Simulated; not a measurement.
# BeCr2O4: parallel and opposed starts, part 2 of 2

Wanted: the moments of BeCr2O4 and the energy of each order that was tried.

Plane-wave spin-polarised DFT; first run at PBEsol with U = 3.5 eV on Cr d; each input names its own settings.

So far, largest site moment (μB): step 2 (run 1 (ferro ++++++++)) 2.50; step 3 (start 2: antiferro +−+−−−++) 2.45; step 4 (order 3, typed as antiferro +−−++−+−) 2.48; step 5 (order 4, typed as antiferro +−+−+−+−) 2.44.

In doubt: couplings from runs with rigid moments are approximate, which bears on exchange couplings and what follows from them.

## (6) Run 5 (antiferro ++++−−−−)

To compare like with like, the orbital state of the lowest run so far is carried over.

Input file input.yaml:

```yaml
crystal:
  lattice:
    - [9.81139617, 0.0, 0.0]
    - [0.0, 5.7084067092, 0.0]
    - [0.0, 0.0, 4.542211792]
  atoms:
    - { symbol: Be, position: [0.09298666, 0.25, 0.43069202] }
    - { symbol: Be, position: [0.59298666, 0.25, 0.06930798] }
    - { symbol: Be, position: [0.90701334, 0.75, 0.56930798] }
    - { symbol: Be, position: [0.40701334, 0.75, 0.93069202] }
    - { symbol: Cr, position: [0.26972036, 0.25, 0.99740034], spin: 3.0 }
    - { symbol: Cr, position: [0.76972036, 0.25, 0.50259966], spin: 3.0 }
    - { symbol: Cr, position: [0.73027964, 0.75, 0.00259966], spin: 3.0 }
    - { symbol: Cr, position: [0.23027964, 0.75, 0.49740034], spin: 3.0 }
[... 16 atom lines left out ...]
    - { symbol: O, position: [0.83661696, 0.52308405, 0.73966774] }
    - { symbol: O, position: [0.33661696, 0.97691596, 0.76033226] }
    - { symbol: O, position: [0.16338304, 0.02308405, 0.26033226] }
    - { symbol: O, position: [0.66338304, 0.47691595, 0.23966774] }
magnetization:
  spin_polarized: true
kpoints:
  mp_grid: { grid: [4, 4, 6] }
hamiltonian:
  xc: pbesol
  hubbard:
    occupation_matrices:
      a4_more:
        matrix:
          - [0.9873, -0.0139, 0.0, 0.011, 0.0]
          - [-0.0139, 0.5974, 0.0, 0.314, 0.0]
          - [0.0, 0.0, 0.5488, 0.0, -0.2937]
          - [0.011, 0.314, 0.0, 0.7295, 0.0]
          - [0.0, 0.0, -0.2937, 0.0, 0.7854]
      a4_less:
        matrix:
          - [0.0663, 0.0052, 0.0, -0.0033, 0.0]
          - [0.0052, 0.1629, 0.0, -0.0724, 0.0]
          - [0.0, 0.0, 0.1638, 0.0, 0.0671]
          - [-0.0033, -0.0724, 0.0, 0.132, 0.0]
          - [0.0, 0.0, 0.0671, 0.0, 0.1209]
      a5_more:
        matrix:
          - [0.9873, 0.0139, 0.0, 0.011, 0.0]
          - [0.0139, 0.5974, 0.0, -0.314, 0.0]
          - [0.0, 0.0, 0.5488, 0.0, 0.2937]
          - [0.011, -0.314, 0.0, 0.7295, 0.0]
          - [0.0, 0.0, 0.2937, 0.0, 0.7854]
      a5_less:
        matrix:
          - [0.0663, -0.0052, 0.0, -0.0033, 0.0]
          - [-0.0052, 0.1629, 0.0, 0.0724, 0.0]
          - [0.0, 0.0, 0.1638, 0.0, -0.0671]
          - [-0.0033, 0.0724, 0.0, 0.132, 0.0]
          - [0.0, 0.0, -0.0671, 0.0, 0.1209]
      a6_more:
        matrix:
          - [0.9873, -0.0139, 0.0, 0.011, 0.0]
          - [-0.0139, 0.5974, 0.0, 0.314, 0.0]
          - [0.0, 0.0, 0.5488, 0.0, -0.2937]
          - [0.011, 0.314, 0.0, 0.7295, 0.0]
          - [0.0, 0.0, -0.2937, 0.0, 0.7854]
      a6_less:
        matrix:
          - [0.0663, 0.0052, 0.0, -0.0033, 0.0]
          - [0.0052, 0.1629, 0.0, -0.0724, 0.0]
          - [0.0, 0.0, 0.1638, 0.0, 0.0671]
          - [-0.0033, -0.0724, 0.0, 0.132, 0.0]
          - [0.0, 0.0, 0.0671, 0.0, 0.1209]
      a7_more:
        matrix:
          - [0.9873, 0.0139, 0.0, 0.011, 0.0]
          - [0.0139, 0.5974, 0.0, -0.314, 0.0]
          - [0.0, 0.0, 0.5488, 0.0, 0.2937]
          - [0.011, -0.314, 0.0, 0.7295, 0.0]
          - [0.0, 0.0, 0.2937, 0.0, 0.7854]
      a7_less:
        matrix:
          - [0.0663, -0.0052, 0.0, -0.0033, 0.0]
          - [-0.0052, 0.1629, 0.0, 0.0724, 0.0]
          - [0.0, 0.0, 0.1638, 0.0, -0.0671]
          - [-0.0033, 0.0724, 0.0, 0.132, 0.0]
          - [0.0, 0.0, -0.0671, 0.0, 0.1209]
      a8_more:
        matrix:
          - [0.9861, 0.0006, 0.0402, 0.0027, 0.0289]
          - [0.0006, 0.5575, -0.0101, 0.2915, -0.0277]
          - [0.0402, -0.0101, 0.5524, -0.0221, -0.2971]
          - [0.0027, 0.2915, -0.0221, 0.7885, -0.0002]
          - [0.0289, -0.0277, -0.2971, -0.0002, 0.7822]
      a8_less:
        matrix:
          - [0.0806, -0.002, -0.0126, 0.0034, -0.0092]
          - [-0.002, 0.1794, 0.0065, -0.0733, 0.0038]
          - [-0.0126, 0.0065, 0.1864, 0.0088, 0.072]
          - [0.0034, -0.0733, 0.0088, 0.1328, 0.0036]
          - [-0.0092, 0.0038, 0.072, 0.0036, 0.1267]
      a9_more:
        matrix:
          - [0.9861, -0.0006, 0.0402, 0.0027, -0.0289]
          - [-0.0006, 0.5575, 0.0101, -0.2915, -0.0277]
          - [0.0402, 0.0101, 0.5524, -0.0221, 0.2971]
          - [0.0027, -0.2915, -0.0221, 0.7885, 0.0002]
          - [-0.0289, -0.0277, 0.2971, 0.0002, 0.7822]
      a9_less:
        matrix:
          - [0.0806, 0.002, -0.0126, 0.0034, 0.0092]
          - [0.002, 0.1794, -0.0065, 0.0733, 0.0038]
          - [-0.0126, -0.0065, 0.1864, 0.0088, -0.072]
          - [0.0034, 0.0733, 0.0088, 0.1328, -0.0036]
          - [0.0092, 0.0038, -0.072, -0.0036, 0.1267]
      a10_more:
        matrix:
          - [0.9861, 0.0006, -0.0402, 0.0027, -0.0289]
          - [0.0006, 0.5575, 0.0101, 0.2915, 0.0277]
          - [-0.0402, 0.0101, 0.5524, 0.0221, -0.2971]
          - [0.0027, 0.2915, 0.0221, 0.7885, 0.0002]
          - [-0.0289, 0.0277, -0.2971, 0.0002, 0.7822]
      a10_less:
        matrix:
          - [0.0806, -0.002, 0.0126, 0.0034, 0.0092]
          - [-0.002, 0.1794, -0.0065, -0.0733, -0.0038]
          - [0.0126, -0.0065, 0.1864, -0.0088, 0.072]
          - [0.0034, -0.0733, -0.0088, 0.1328, -0.0036]
          - [0.0092, -0.0038, 0.072, -0.0036, 0.1267]
      a11_more:
        matrix:
          - [0.9861, -0.0006, -0.0402, 0.0027, 0.0289]
          - [-0.0006, 0.5575, -0.0101, -0.2915, 0.0277]
          - [-0.0402, -0.0101, 0.5524, 0.0221, 0.2971]
          - [0.0027, -0.2915, 0.0221, 0.7885, -0.0002]
          - [0.0289, 0.0277, 0.2971, -0.0002, 0.7822]
      a11_less:
        matrix:
          - [0.0806, 0.002, 0.0126, 0.0034, -0.0092]
          - [0.002, 0.1794, 0.0065, 0.0733, -0.0038]
          - [0.0126, 0.0065, 0.1864, -0.0088, -0.072]
          - [0.0034, 0.0733, -0.0088, 0.1328, 0.0036]
          - [-0.0092, -0.0038, -0.072, 0.0036, 0.1267]
    sites:
      - { site: 4, l: d, u_eff: 3.5, starting_ns: [{ spin: up, occupation_matrix: a4_more }, { spin: down, occupation_matrix: a4_less }] }
      - { site: 5, l: d, u_eff: 3.5, starting_ns: [{ spin: up, occupation_matrix: a5_more }, { spin: down, occupation_matrix: a5_less }] }
      - { site: 6, l: d, u_eff: 3.5, starting_ns: [{ spin: up, occupation_matrix: a6_more }, { spin: down, occupation_matrix: a6_less }] }
      - { site: 7, l: d, u_eff: 3.5, starting_ns: [{ spin: up, occupation_matrix: a7_more }, { spin: down, occupation_matrix: a7_less }] }
      - { site: 8, l: d, u_eff: 3.5, starting_ns: [{ spin: up, occupation_matrix: a8_less }, { spin: down, occupation_matrix: a8_more }] }
      - { site: 9, l: d, u_eff: 3.5, starting_ns: [{ spin: up, occupation_matrix: a9_less }, { spin: down, occupation_matrix: a9_more }] }
      - { site: 10, l: d, u_eff: 3.5, starting_ns: [{ spin: up, occupation_matrix: a10_less }, { spin: down, occupation_matrix: a10_more }] }
      - { site: 11, l: d, u_eff: 3.5, starting_ns: [{ spin: up, occupation_matrix: a11_less }, { spin: down, occupation_matrix: a11_more }] }
    projectors: ortho-atomic
scf:
  occupations: { method: fermi_dirac, width: 0.02 }
  lower_state_search: "off"
checkpoint:
  write: ground.run
  compress: false
  write_wavefunctions: false
  write_every: 100000
```

Command:

```
> dft run input.yaml --threads 32 --pin off --max-ram 92160MiB --backend cuda --events-out ev --progress --plain --runs-dir out --max-vram 78GiB
```

Elapsed: 4.9 s, on 1 × NVIDIA GB200 with 32 threads of Arm Neoverse V2, shared host; peak memory 1.5 GiB; 58 s of CPU time.

The run ends antiferromagnetic, with moments up to 2.44 μB, 8.76 meV an atom above the first run in free energy.

## (7) Ranking

Lowest of the starts tried; no proof of the ground state. Ranking, by row:

| typed order | final state | order kept | energy over the lowest (meV an atom) | energy (meV a magnetic atom) | largest moment (μB) | net moment (μB a cell) | atoms |
| --- | --- | --- | --- | --- | --- | --- | --- |
| ferro ++++++++ | ferromagnetic | yes | 0 | 0 | 2.499 | 24 | 28 |
| antiferro +-+---++ | antiferromagnetic | yes | 3.356 | 11.75 | 2.446 | 0 | 28 |
| antiferro +--++-+- | antiferromagnetic | yes | 4.231 | 14.81 | 2.477 | 0 | 28 |
| antiferro ++++---- | antiferromagnetic | yes | 8.764 | 30.67 | 2.445 | 0 | 28 |
| antiferro +-+-+-+- | antiferromagnetic | yes | 10.4 | 36.4 | 2.439 | 0 | 28 |

## (8) Do the couplings give these energies?

Couplings from a run on the lowest state (rigid moments), the nearest shells, then any above a tenth of the largest J:

| pair | distance (Å) | mean J (meV) | range within the shell (meV) |
| --- | --- | --- | --- |
| Cr–Cr | 2.85 | -6.26 | 0 |
| Cr–Cr | 3.01 | 1.53 | 0 |
| Cr–Cr | 3.50 | 3.51 | 0 |
| Cr–Cr | 3.51 | 2.96 | 0 |
| Cr–Cr | 3.67 | 2.57 | 0 |
| Cr–Cr | 4.54 | -0.0268 | 0.13 |
| Cr–Cr | 5.03 | -0.0162 | 0 |
| Cr–Cr | 5.34 | 0.0187 | 0.28 |

With E = −Σ J e·e over ordered pairs, summed pair by pair out to 5.42 Å, the orders cost (meV a magnetic atom):

| typed order | self-consistent | from the couplings |
| --- | --- | --- |
| ferro ++++++++ | 0.0 | 0.0 |
| antiferro +-+---++ | 11.7 | 13.7 |
| antiferro +--++-+- | 14.8 | 15.5 |
| antiferro ++++---- | 30.7 | 32.0 |
| antiferro +-+-+-+- | 36.4 | 36.1 |

## (9) What came out

```json
{"lowest state found": "ferromagnetic (typed ferro ++++++++)", "largest site moment in that state": "2.50 μB", "net moment a cell in that state": "24 μB", "next state": "antiferromagnetic, 11.7 meV a magnetic atom higher"}
```

**Reading.** Of the runs that finished, the ferromagnetic state from the start «ferro ++++++++» lies lowest, with moments up to 2.50 μB, 12 meV a magnetic atom below the next, an antiferromagnetic state. The moments on Cr change by no more than 3 % between the orders, so they keep their size. A coupling run on the lowest state with moments reads a negative rotation (-78 meV a cell at q = (-0.50, 0.00, -0.50) of its cell, a point of a coarse mesh), so another order, collinear or not, may lie lower; for orders in the ranking the self-consistent energies outweigh this reading. The couplings rank the orders as the self-consistent runs do; the largest miss is 1.93 meV, on an order at 11.7 meV.

Caveats: Only 5 distinct end states were reached, which is no proof of the ground state: further patterns and wavevectors are not in the ranking. The cell is a computed entry of a database, at its computed volume; whether it is the phase that this substance takes at low temperature was not checked, so the results belong to this structure alone.

[Logs and program files are shortened in this print: banners, set-up blocks, solver, clock and traceback lines can be left out without a mark of their own.]

[Logs are printed without paths, hosts, clocks, repeated set-up lines and the standing remarks that a program may print on its own settings, such as how far it seeks lower states.]

[Hosts, paths, dates, database ids (printed as entryN), source tags and the programs' standing remarks are cut or masked in the printed files.]

[Where a cell is said to come from a database of computed structures, the database is the Materials Project.]
